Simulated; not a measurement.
# SrO (Fm-3m): H_O, q = 0

One charge state (0) of a hydrogen on a lattice site in SrO (Fm-3m), run in a cell of 54 host atoms with 1 O taken out and 1 H put in.

Main program and level: unnamed code; plane-wave PAW DFT, r2SCAN; relaxation and single points of a defect supercell.

**1. The starting structure**

The cell holds 54 atoms: 27 Sr, 26 O and 1 H. Its edges and angles: a = 10.947 Å, b = 10.947 Å, c = 10.947 Å, α = 60.0°, β = 60.0°, γ = 60.0°. It derives from SrO (space group Fm-3m). Nearest the centre at fractional (0.667, 0.667, 0.333): H52 at 0.00 Å, Sr27 at 2.58 Å, Sr33 at 2.58 Å, Sr31 at 2.58 Å, Sr43 at 2.58 Å, Sr45 at 2.58 Å, Sr49 at 2.58 Å, O46 at 3.65 Å.

As a file:

```xyz
54
Lattice="0.0000 7.7404 7.7404 7.7404 0.0000 7.7404 7.7404 7.7404 0.0000" Properties=species:S:1:pos:R:3 pbc="T T T"
Sr    2.5801    2.5801    2.5801
O     0.0000    0.0000    0.0000
Sr    5.1603    5.1603    2.5801
O     2.5801    2.5801    0.0000
Sr    7.7404    7.7404    2.5801
O     5.1603    5.1603    0.0000
Sr    5.1603    2.5801    5.1603
O     2.5801    0.0000    2.5801
Sr    7.7404    5.1603    5.1603
O     5.1603    2.5801    2.5801
Sr   10.3205    7.7404    5.1603
O     7.7404    5.1603    2.5801
Sr    7.7404    2.5801    7.7404
O     5.1603    0.0000    5.1603
Sr   10.3205    5.1603    7.7404
O     7.7404    2.5801    5.1603
Sr   12.9007    7.7404    7.7404
O    10.3205    5.1603    5.1603
Sr    2.5801    5.1603    5.1603
O     0.0000    2.5801    2.5801
Sr    5.1603    7.7404    5.1603
O     2.5801    5.1603    2.5801
Sr    7.7404   10.3205    5.1603
O     5.1603    7.7404    2.5801
Sr    5.1603    5.1603    7.7404
O     2.5801    2.5801    5.1603
Sr    7.7404    7.7404    7.7404
O     5.1603    5.1603    5.1603
Sr   10.3205   10.3205    7.7404
O     7.7404    7.7404    5.1603
Sr    7.7404    5.1603   10.3205
O     5.1603    2.5801    7.7404
Sr   10.3205    7.7404   10.3205
O     7.7404    5.1603    7.7404
Sr   12.9007   10.3205   10.3205
O    10.3205    7.7404    7.7404
Sr    2.5801    7.7404    7.7404
O     0.0000    5.1603    5.1603
Sr    5.1603   10.3205    7.7404
O     2.5801    7.7404    5.1603
Sr    7.7404   12.9007    7.7404
O     5.1603   10.3205    5.1603
Sr    5.1603    7.7404   10.3205
O     2.5801    5.1603    7.7404
Sr    7.7404   10.3205   10.3205
O     5.1603    7.7404    7.7404
Sr   10.3205   12.9007   10.3205
O     7.7404   10.3205    7.7404
Sr    7.7404    7.7404   12.9007
O     5.1603    5.1603   10.3205
Sr   10.3205   10.3205   12.9007
H     7.7404    7.7404   10.3205
Sr   12.9007   12.9007   12.9007
O    10.3205   10.3205   10.3205
```

Known beforehand: the electronic dielectric constant, 3.86, and the static one, 21.43, computed on the host (DFPT, PBEsol, on the r2SCAN cell), and a cell off the functional's own equilibrium shifts the ionic part.

The cell's shortest repeat is 10.9 Å.

The total moment is held at 1 μB.

**2. Relaxation, r2SCAN**

Random displacements of about 0.05 Å break the site symmetry at the start, so that the relaxation can reach a distorted minimum if there is one. Forces are taken at one point at (¼, ¼, ¼). The electron count is odd, so at least one spin is unpaired; this run locks the moment at 1 μB.

The input, q0_M1.relax/input.yaml:

```yaml
crystal:
  lattice:
    - [0.0, 2.58013597, 2.58013597]
    - [2.58013597, 0.0, 2.58013597]
    - [2.58013597, 2.58013597, 0.0]
  atoms:
    - { symbol: Sr, position: [0.5, 0.5, 0.5] }
    - { symbol: O, position: [0.0, 0.0, 0.0] }
  supercell: [3, 3, 3]
  defects: [{ substitution: { at: 51, symbol: H } }]
basis:
  ecutwfc: 500
  xc_grid: 2
hamiltonian:
  xc: r2scan
  pseudopotentials: { kind: paw, paw: { folder: soft_1 } }
kpoints:
  mp_grid: { grid: [1, 1, 1], shift: [0.25, 0.25, 0.25] }
magnetization:
  spin_polarized: true
  initial_magnetization: 1
  spin_locking: { lock_magnetization: hard }
scf:
  occupations: { method: fixed }
  max_iter: 60
output:
  forces: true
  charged_corrections: { epsilon: 3.86, static_epsilon: 21.43 }
relax:
  f_tol: 0.02
  max_steps: 80
  random_displacement: { amplitude: 0.05, seed: 9739 }
checkpoint:
  write: "../q0_M1.relax.run"
  compress: false
  write_wavefunctions: true
  write_every: 100000
```

Started as:

```bash
> dft run input.yaml --threads 4 --pin off --max-ram 15073MiB --backend cpu --events-out ev --progress --plain --runs-dir out
```

Numbers of over 12 decimals in the logs are rounded to 6 here.

What it wrote:

```text
[... repeated set-up lines and file paths are left out, and long positions are rounded to six places ...]
Warning: This run holds its total moment fixed (magnetization.spin_locking.lock_magnetization: hard) and mixes its density by anderson or broyden (scf.mixing.algorithm, typed or taken by auto). [...]
Engine: dft, aarch64-unknown-linux-gnu
Pseudopotentials: kind: paw
Pseudopotential: Sr, paw, valence charge 10, recommended cutoff 500 eV (meta_gga), soft_1/Sr.paw
Pseudopotential: O, paw, valence charge 6, recommended cutoff 500 eV (meta_gga), soft_1/O.paw
Pseudopotential: H, paw, valence charge 1, recommended cutoff 500 eV (meta_gga), soft_1/H.paw
Functional definition: r2SCAN
  parameter k0 = 0.174
  parameter k1 = 0.065
  parameter a1 = 4.9479
  exchange = r2scan_x(k0 = k0, k1 = k1, a1 = a1)
  correlation = r2scan_c
Crystal: 54 atoms, lattice volume = 927.516 Å³
Basis set: ecut = 500 eV, 23505 PW (Γ), exchange–correlation on 160×160×160 points (8 copies of the dense FFT grid, shifted against one another)
Bands: 268, of which v1, the nominal top of the filled ones, is band 214 counted from 1 (213 counted from 0)
Symmetry: 1 space group operations
k-points: 1
Non-local potential: Sr, projectors of the file, l = 0: 3, l = 1: 2, l = 2: 2
Non-local potential: O, projectors of the file, l = 0: 2, l = 1: 2, l = 2: 1
Non-local potential: H, projectors of the file, l = 0: 2, l = 1: 1
PAW form: soft (Blöchl's): semilocal exchange-correlation on the pseudo side does not see the compensation charge
PAW frozen core: Sr, regenerated for the run's functional (the file was generated under x = pbe(κ = 0.804, μ = 0.219515), c = pbe(β = 0.066725))
PAW frozen core: O, regenerated for the run's functional (the file was generated under x = pbe(κ = 0.804, μ = 0.219515), c = pbe(β = 0.066725))
PAW one-centre angular grid: Sr, 302 points (default); XC on 160 Gauss nodes
PAW one-centre angular grid: O, 302 points (default); XC on 160 Gauss nodes
PAW one-centre angular grid: H, 302 points (default); XC on 160 Gauss nodes
Initial density: superposition of atomic densities (chi_scale 0.1, normalization cell, long waves kept (reshape's long-wave potential 0.32 eV rms))
Starting moments: Σ|m| = 1 μB on 54 of 54 sites
Initial wavefunctions: pseudopotential atomic-orbital guess
Functional: x = r2scan, c = r2scan; τ floored in thin density (d = 2e-4 eV/Å³)
SCF iter   1: F=—  HF=-110875.750284 eV  |F-HF|=—  |Δ(HF+E_count)|=         —  Δρ=3.95e-2 (↑3.95e-2 ↓3.88e-2)  dr2=4.96e1  dr2_τ=4.70e-1  dr2_m=2.65e-2  M=1.000 μB ∫|m|=1.024 μB  β_m=1.20  ethr=3.10e-3  ⟨swp⟩=12.0  Hψ=3122  notcnv=0  defer=104
preconditioner: auto → Resta (q_TF=auto, 2.397 Å⁻¹)  ε∞=3.2  [insulator: Δε(μ)=0.169 eV  Ē_g=16.023 eV  n_scr=180 (ndim 8)  ℏωp=23.5 eV  f_vac=0.000  ε∞_Penn≈3.2]
spin=Collinear: Resta preconditioning applied to the charge; magnetization (m = ρ↑ − ρ↓) channel mixes plain (no charge-response kernel on spin).
SCF iter   2: F=—  HF=-110872.037289 eV  |F-HF|=—  |Δ(HF+E_count)|=    3.71e0  Δρ=1.59e-2 (↑1.59e-2 ↓1.59e-2)  dr2=1.07e1  dr2_τ=1.89e-1  dr2_m=1.83e-3  M=1.000 μB ∫|m|=1.095 μB  β_m=1.20  ethr=3.10e-3  ⟨swp⟩=6.5  Hψ=1445  notcnv=0  defer=100  κ⁻¹=1.0e0(r=1)
SCF iter   3: F=—  HF=-110872.245710 eV  |F-HF|=—  |Δ(HF+E_count)|=   2.08e-1  Δρ=1.02e-2 (↑1.01e-2 ↓1.02e-2)  dr2=4.82e0  dr2_τ=3.48e-2  dr2_m=4.72e-4  M=1.000 μB ∫|m|=1.106 μB  β_m=1.20  ethr=2.51e-3  ⟨swp⟩=4.0  Hψ=903  notcnv=0  defer=104  κ⁻¹=3.5e-2(r=2)
SCF iter   4: F=—  HF=-110873.587121 eV  |F-HF|=—  |Δ(HF+E_count)|=    1.34e0  Δρ=3.88e-3 (↑3.88e-3 ↓3.65e-3)  dr2=7.17e-1  dr2_τ=4.72e-3  dr2_m=5.27e-3  M=1.000 μB ∫|m|=1.105 μB  β_m=1.20  ethr=1.13e-3  ⟨swp⟩=6.5  Hψ=1143  notcnv=0  defer=104  κ⁻¹=8.2e-3(r=3)
SCF iter   5: F=—  HF=-110873.688483 eV  |F-HF|=—  |Δ(HF+E_count)|=   1.01e-1  Δρ=2.66e-3 (↑2.66e-3 ↓2.55e-3)  dr2=4.00e-1  dr2_τ=2.43e-3  dr2_m=4.99e-4  M=1.000 μB ∫|m|=1.124 μB  β_m=1.20  ethr=1.68e-4  ⟨swp⟩=4.5  Hψ=846  notcnv=0  defer=104  κ⁻¹=1.1e-3(r=4)
SCF iter   6: F=—  HF=-110873.703140 eV  |F-HF|=—  |Δ(HF+E_count)|=   1.47e-2  Δρ=1.08e-3 (↑7.92e-4 ↓1.08e-3)  dr2=3.54e-2  dr2_τ=4.61e-4  dr2_m=1.88e-3  M=1.000 μB ∫|m|=1.179 μB  β_m=1.20  ethr=9.37e-5  ⟨swp⟩=7.5  Hψ=944  notcnv=0  defer=106  κ⁻¹=2.7e-4(r=5)
SCF iter   7: F=—  HF=-110873.714365 eV  |F-HF|=—  |Δ(HF+E_count)|=   1.12e-2  Δρ=5.65e-4 (↑5.35e-4 ↓5.65e-4)  dr2=1.10e-2  dr2_τ=1.31e-4  dr2_m=1.29e-4  M=1.000 μB ∫|m|=1.153 μB  β_m=1.20  ethr=8.28e-6  ⟨swp⟩=6.5  Hψ=849  notcnv=0  defer=106  κ⁻¹=1.8e-4(r=6)
SCF iter   8: F=—  HF=-110873.716380 eV  |F-HF|=—  |Δ(HF+E_count)|=   2.01e-3  Δρ=3.31e-4 (↑3.31e-4 ↓3.20e-4)  dr2=3.31e-3  dr2_τ=5.18e-5  dr2_m=2.70e-5  M=1.000 μB ∫|m|=1.146 μB  β_m=1.20  ethr=2.57e-6  ⟨swp⟩=6.0  Hψ=785  notcnv=0  defer=105  κ⁻¹=5.0e-5(r=7)
SCF iter   9: F=—  HF=-110873.719496 eV  |F-HF|=—  |Δ(HF+E_count)|=   3.12e-3  Δρ=1.34e-4 (↑1.26e-4 ↓1.34e-4)  dr2=6.82e-4  dr2_τ=8.64e-6  dr2_m=5.09e-6  M=1.000 μB ∫|m|=1.148 μB  β_m=1.20  ethr=7.75e-7  ⟨swp⟩=3.5  Hψ=865  notcnv=0  defer=105  κ⁻¹=1.5e-5(r=8)
SCF iter  10: F=—  HF=-110873.719768 eV  |F-HF|=—  |Δ(HF+E_count)|=   2.72e-4  Δρ=6.15e-5 (↑6.15e-5 ↓5.90e-5)  dr2=9.32e-5  dr2_τ=1.75e-6  dr2_m=2.68e-6  M=1.000 μB ∫|m|=1.147 μB  β_m=1.20  ethr=1.60e-7  ⟨swp⟩=3.5  Hψ=769  notcnv=0  defer=105  κ⁻¹=1.2e-5(r=8)
SCF iter  11: F=—  HF=-110873.719798 eV  |F-HF|=—  |Δ(HF+E_count)|=   2.97e-5  Δρ=4.52e-5 (↑4.52e-5 ↓3.76e-5)  dr2=6.27e-5  dr2_τ=7.26e-7  dr2_m=1.29e-6  M=1.000 μB ∫|m|=1.146 μB  β_m=1.20  ethr=2.18e-8  ⟨swp⟩=3.0  Hψ=753  notcnv=0  defer=105  κ⁻¹=2.6e-6(r=8)
SCF iter  12: F=—  HF=-110873.719817 eV  |F-HF|=—  |Δ(HF+E_count)|=   1.96e-5  Δρ=2.36e-5 (↑2.36e-5 ↓1.74e-5)  dr2=1.56e-5  dr2_τ=1.78e-7  dr2_m=7.21e-7  M=1.000 μB ∫|m|=1.146 μB  β_m=1.20  ethr=1.47e-8  ⟨swp⟩=3.5  Hψ=870  notcnv=0  defer=105  κ⁻¹=9.6e-6(r=8)
SCF iter  13: F=—  HF=-110873.719825 eV  |F-HF|=—  |Δ(HF+E_count)|=   7.68e-6  Δρ=1.16e-5 (↑1.16e-5 ↓9.46e-6)  dr2=6.18e-6  dr2_τ=4.61e-8  dr2_m=1.26e-7  M=1.000 μB ∫|m|=1.146 μB  β_m=1.20  ethr=2.34e-9  ⟨swp⟩=7.5  Hψ=1805  notcnv=0  κ⁻¹=2.5e-6(r=8)
SCF iter  14: F=—  HF=-110873.719826 eV  |F-HF|=—  |Δ(HF+E_count)|=   7.53e-7  Δρ=6.83e-6 (↑6.83e-6 ↓6.62e-6)  dr2=1.97e-6  dr2_τ=1.89e-8  dr2_m=4.68e-8  M=1.000 μB ∫|m|=1.146 μB  β_m=1.20  ethr=1.45e-9  ⟨swp⟩=6.0  Hψ=1483  notcnv=0  κ⁻¹=3.4e-5(r=8)
SCF iter  15: F=-110873.719826 eV  HF=-110873.719826 eV  |F-HF|=7.07e-8  |Δ(HF+E_count)|=   7.28e-8  Δρ=2.49e-6 (↑2.40e-6 ↓2.49e-6)  dr2=2.09e-7  dr2_τ=2.62e-9  dr2_m=8.43e-9  M=1.000 μB ∫|m|=1.146 μB  ethr=4.62e-10  ⟨swp⟩=5.5  Hψ=1403  notcnv=0
[...]
relax step  10: F+E_penalty+E_count = -110874.49169887 eV  Δ(F+E_penalty+E_count) = -1.548e-5 eV  max|allowed force component| = 2.425e-3 eV/Å  Δτ_max = 0.0012 Å  (6 SCF iters, accepted)
relax step  11: F+E_penalty+E_count = -110874.49171098 eV  Δ(F+E_penalty+E_count) = -1.211e-5 eV  max|allowed force component| = 1.649e-3 eV/Å  Δτ_max = 0.0005 Å  (7 SCF iters, accepted)
SCF iter   1: F=—  HF=-110874.489950 eV  |F-HF|=—  |Δ(HF+E_count)|=         —  Δρ=3.25e-5 (↑3.25e-5 ↓2.29e-5)  dr2=3.14e-5  dr2_τ=4.37e-5  dr2_m=1.12e-6  M=1.000 μB ∫|m|=1.164 μB  β_m=1.20  ethr=6.64e-8  ⟨swp⟩=5.5  Hψ=1263  notcnv=0  defer=105
SCF iter   2: F=—  HF=-110874.491721 eV  |F-HF|=—  |Δ(HF+E_count)|=   1.77e-3  Δρ=2.38e-5 (↑2.38e-5 ↓1.65e-5)  dr2=2.53e-5  dr2_τ=1.16e-7  dr2_m=2.37e-7  M=1.000 μB ∫|m|=1.164 μB  β_m=1.20  ethr=7.36e-9  ⟨swp⟩=2.0  Hψ=995  notcnv=0  defer=94  κ⁻¹=1.0e0(r=1)
SCF iter   3: F=—  HF=-110874.491720 eV  |F-HF|=—  |Δ(HF+E_count)|=   1.19e-6  Δρ=1.79e-5 (↑1.79e-5 ↓1.49e-5)  dr2=1.84e-5  dr2_τ=5.14e-8  dr2_m=3.24e-8  M=1.000 μB ∫|m|=1.164 μB  β_m=1.20  ethr=5.93e-9  ⟨swp⟩=2.0  Hψ=444  notcnv=0  defer=94  κ⁻¹=2.2e-2(r=2)
SCF iter   4: F=—  HF=-110874.491717 eV  |F-HF|=—  |Δ(HF+E_count)|=   2.93e-6  Δρ=9.30e-6 (↑5.44e-6 ↓9.30e-6)  dr2=2.08e-6  dr2_τ=2.69e-8  dr2_m=1.15e-7  M=1.000 μB ∫|m|=1.164 μB  β_m=1.20  ethr=4.31e-9  ⟨swp⟩=3.0  Hψ=782  notcnv=0  defer=94  κ⁻¹=5.8e-3(r=3)
SCF iter   5: F=—  HF=-110874.491718 eV  |F-HF|=—  |Δ(HF+E_count)|=   1.30e-6  Δρ=3.13e-6 (↑3.13e-6 ↓2.91e-6)  dr2=3.97e-7  dr2_τ=3.19e-9  dr2_m=3.31e-9  M=1.000 μB ∫|m|=1.164 μB  β_m=1.20  ethr=4.86e-10  ⟨swp⟩=2.0  Hψ=869  notcnv=0  defer=94  κ⁻¹=9.0e-4(r=4)
SCF iter   6: F=—  HF=-110874.491718 eV  |F-HF|=—  |Δ(HF+E_count)|=   4.53e-8  Δρ=1.48e-6 (↑1.25e-6 ↓1.48e-6)  dr2=6.99e-8  dr2_τ=6.81e-10  dr2_m=2.67e-9  M=1.000 μB ∫|m|=1.164 μB  β_m=1.20  ethr=2.34e-11  ⟨swp⟩=2.5  Hψ=1873  notcnv=0  κ⁻¹=5.3e-4(r=5)
SCF iter   7: F=—  HF=-110874.491718 eV  |F-HF|=—  |Δ(HF+E_count)|=   3.87e-9  Δρ=7.28e-7 (↑7.28e-7 ↓6.55e-7)  dr2=1.64e-8  dr2_τ=1.37e-10  dr2_m=1.03e-9  M=1.000 μB ∫|m|=1.164 μB  β_m=1.20  ethr=1.64e-11  ⟨swp⟩=3.5  Hψ=1293  notcnv=0  κ⁻¹=1.9e-4(r=6)
SCF iter   8: F=-110874.491718 eV  HF=-110874.491718 eV  |F-HF|=8.73e-10  |Δ(HF+E_count)|=   5.24e-9  Δρ=3.91e-7 (↑3.36e-7 ↓3.91e-7)  dr2=4.06e-9  dr2_τ=5.45e-11  dr2_m=8.55e-11  M=1.000 μB ∫|m|=1.164 μB  ethr=3.84e-12  ⟨swp⟩=3.5  Hψ=1328  notcnv=0
SCF 12 converged in 8 iterations: F = -110874.491718 eV  dr2 = 4.06e-9
relax step  12: F+E_penalty+E_count = -110874.49171801 eV  Δ(F+E_penalty+E_count) = -7.027e-6 eV  max|allowed force component| = 1.388e-3 eV/Å  Δτ_max = 0.0008 Å  (8 SCF iters, accepted)
NSCF: frozen V_eff on 1 k-points
the band table was solved once a step of the walk had ended and its energy, with any forces and stress, was formed, with the checks that follow a solve (2863 applications of the Hamiltonian). They found nothing against the state; [...]
iter 1 solved again at ethr=1.00e-12 eV; its pass at ethr=3.10e-3 eV (dr2=4.17e-9 eV) is discarded
SCF iter   1: F=—  HF=-110874.491718 eV  |F-HF|=—  |Δ(HF+E_count)|=         —  Δρ=3.91e-7 (↑3.36e-7 ↓3.91e-7)  dr2=4.04e-9  dr2_τ=5.44e-11  dr2_m=8.56e-11  M=1.000 μB ∫|m|=1.164 μB  β_m=1.20  ethr=1.00e-12  ⟨swp⟩=2.0  Hψ=1911  notcnv=0
SCF iter   2: F=-110874.491718 eV  HF=-110874.491718 eV  |F-HF|=4.37e-10  |Δ(HF+E_count)|=  3.78e-10  Δρ=2.77e-7 (↑2.77e-7 ↓2.56e-7)  dr2=2.48e-9  dr2_τ=2.49e-11  dr2_m=3.01e-11  M=1.000 μB ∫|m|=1.164 μB  ethr=1.00e-12  ⟨swp⟩=2.0  Hψ=917  notcnv=0
SCF 13 converged in 2 iterations: F = -110874.491718 eV  dr2 = 2.48e-9
NSCF: frozen V_eff on 1 k-points
the band table was solved once a step of the walk had ended and its energy, with any forces and stress, was formed, with the checks that follow a solve (1917 applications of the Hamiltonian). They found nothing against the state; [...]
SCF converged after 2 iterations
Stability not checked: this state was not tested for a lower state beside it, because the mixer in use, unlike msr1, does not test its closes by its own steps (another_mixer; see scf.mixing.algorithm and scf.lower_state_search)
Magnetization: 1.0000 μB (214.0000 up, 213.0000 down)
Absolute magnetization: 1.1573 μB (∫|ρ↑−ρ↓|, with the PAW one-centre terms)
Spin contamination: 0.0004 ħ² per cell (⟨S²⟩ above its minimum at these occupations)
Per-site moments (μB) at R_I (Å): [(0.010275, 1.060109), (-0.0023304, 1.022278), (0.00961953, 1.063942), [... 51 left out ...]
Free energy (F): -110874.491718 eV
Harris-Foulkes:  -110874.491718 eV  (|F-HF|=4.37e-10)
Internal energy: -110874.491718 eV  (E = F + TS)
E sigma→0 (E₀):  -110874.491718 eV
Fermi energy:    11.660220 (↑ 11.660220, ↓ 7.394260) eV
--- Per-component energies (eV) ---
  E_band       = -1942.296366
  E_kinetic    = 10798.400046
  E_local      = -24019.660176  (includes V_loc(G=0)·N_el)
  E_nonlocal   = 7620.505217
  E_hartree    = 6463.517586
  E_xc         = -6365.512542
  E_vxc        = -7355.656056  (∫ρ·V_xc dr)
  E_paw        = -77496.021186  (= ΣΔE_a)
  E_vpaw       = -2333.317729  (= ΣTr[D̂ρ^β])
  E_aug_tail   = 0.007131  (compensation charges beyond the density's cutoff)
  E_vtau       = 420.389956  (kinetic-family band-sum trace: ∫τ·v_τ [+ j·A + Jᵃ·Aᵃ] dr)
  E_ewald      = -27870.954348
  E_core_change = -4.773447  (= ΣΔE_core)
  E_smearing   = -0.000000  (= −TS)
  E_closure    = -0.000000  (closes the sum)
  Σ components = -110874.491718   (vs F -110874.491718, Δ=0.00e0)
--- Forces (eV/Å), atoms counted from 1 ---
  atom   1  Sr    -0.00008812    -0.00049923     0.00020367
  atom   2  O      0.00027021    -0.00007856    -0.00063278
  [... 24 atoms left out ...]
  atom  27  Sr    -0.00083988     0.00024943    -0.00013649
  [... 3 atoms left out ...]
  atom  31  Sr    -0.00020001     0.00064382     0.00033755
  [... 1 atom left out ...]
  atom  33  Sr    -0.00141069     0.00028194    -0.00020474
  [... 2 atoms left out ...]
  atom  36  O      0.00059238    -0.00043808     0.00010167
  [... 6 atoms left out ...]
  atom  43  Sr     0.00013557     0.00101948     0.00026012
  [... 1 atom left out ...]
  atom  45  Sr    -0.00021136     0.00051494     0.00031163
  [... 2 atoms left out ...]
  atom  48  O      0.00035480    -0.00016147    -0.00003921
  atom  49  Sr     0.00012492     0.00075952     0.00034767
  [... 2 atoms left out ...]
  atom  52  H      0.00002586    -0.00027943    -0.00012215
  [... 1 atom left out ...]
  atom  54  O      0.00025394     0.00041332    -0.00035730
  max |Σ_I F_I| component: 2.53e-3 eV/Å
--- Band table (eV) ---
  k-point 0 ↑: bands = ["-25.9871", "-25.9571", "-25.9459", "-25.9445", [... 260 left out ...] "15.4566", "15.4575", "15.5173", "15.7097"]
  k-point 0 ↓: bands = ["-25.9738", "-25.9431", "-25.9335", "-25.9327", [... 260 left out ...] "15.4868", "15.4880", "15.5590", "15.7456"]
--- Relaxed structure (12 steps of the walk, 12 accepted, 0 SCFs on fresh bases) ---
  F+E_penalty+E_count = -110874.49171801 eV   max|allowed force component| = 1.388e-3 eV/Å
  atoms:
    - { symbol: Sr, position: [0.166256, 0.166902, 0.167172] }
    - { symbol: O, position: [-0.000271, 0.000370, -0.000834] }
    [... 24 atoms left out ...]
    - { symbol: Sr, position: [0.492799, 0.493490, 0.506977] }
    [... 3 atoms left out ...]
    - { symbol: Sr, position: [0.493634, 0.839546, 0.159959] }
    [... 1 atom left out ...]
    - { symbol: Sr, position: [0.493537, 0.840124, 0.506477] }
    [... 2 atoms left out ...]
    - { symbol: O, position: [0.335798, 0.667577, 0.663196] }
    [... 6 atoms left out ...]
    - { symbol: Sr, position: [0.838872, 0.494318, 0.159939] }
    [... 1 atom left out ...]
    - { symbol: Sr, position: [0.839409, 0.494253, 0.506441] }
    [... 2 atoms left out ...]
    - { symbol: O, position: [0.666958, 0.336431, 0.663178] }
    - { symbol: Sr, position: [0.839642, 0.840289, 0.160046] }
    [... 2 atoms left out ...]
    - { symbol: H, position: [0.666704, 0.667332, 0.332600] }
    [... 1 atom left out ...]
    - { symbol: O, position: [0.666471, 0.667144, 0.663486] }
```

It took 8.8 min on 4 threads of Arm Neoverse V2, shared host; peak memory 3.8 GiB.

Relaxation path:

```tsv
step	energy less that of the first step (eV)	largest force component (eV/Å)
1	0.0000	1.3108
2	-0.5223	0.8248
3	-0.7603	0.1368
4	-0.7676	0.0450
5	-0.7703	0.0353
6	-0.7707	0.0468
7	-0.7708	0.0380
8	-0.7719	0.0040
9	-0.7719	0.0041
10	-0.7719	0.0024
11	-0.7719	0.0016
12	-0.7719	0.0014
```

The atoms that moved most (Å, from the sites as typed, ahead of the random displacement, the mean shift of all atoms taken out):

```tsv
atom	dx	dy	dz	length
Sr27	0.002	0.002	-0.107	0.107
Sr49	0.001	0.001	0.101	0.101
Sr33	0.101	0.004	0.001	0.101
Sr45	0.004	0.101	0.001	0.101
Sr31	-0.005	-0.097	-0.002	0.098
Sr43	-0.097	-0.006	-0.002	0.098
O48	-0.004	-0.021	0.025	0.033
O36	-0.021	-0.004	0.025	0.033
```

The largest force component ends at 0.0014 eV/Å, within the tolerance of 0.02 eV/Å. The energy fell by 0.77 eV, counted from the randomly displaced start.

Neighbours of H52 at the end:

```tsv
atom	distance (Å)
Sr43	2.676
Sr31	2.676
Sr49	2.677
Sr45	2.682
Sr33	2.683
Sr27	2.692
O22	3.617
O10	3.617
O54	3.620
O48	3.620
O36	3.621
O34	3.625
O46	3.625
O38	3.625
O14	3.625
O40	3.628
```

(Part 1 of 2 ends here.)

[Logs are printed without paths, hosts, clocks, repeated set-up lines and the standing remarks that a program may print on its own settings, such as how far it seeks lower states.]

[Hosts, paths, dates, database ids (printed as entryN), source tags and the programs' standing remarks are cut or masked in the printed files.]

[A defect's name tells the site on which it was built; relaxed atoms can leave that site.]

[For some hosts the program warned that the k-mesh of the response run may be too coarse for force constants and the static dielectric constant; such warnings are not shown here.]
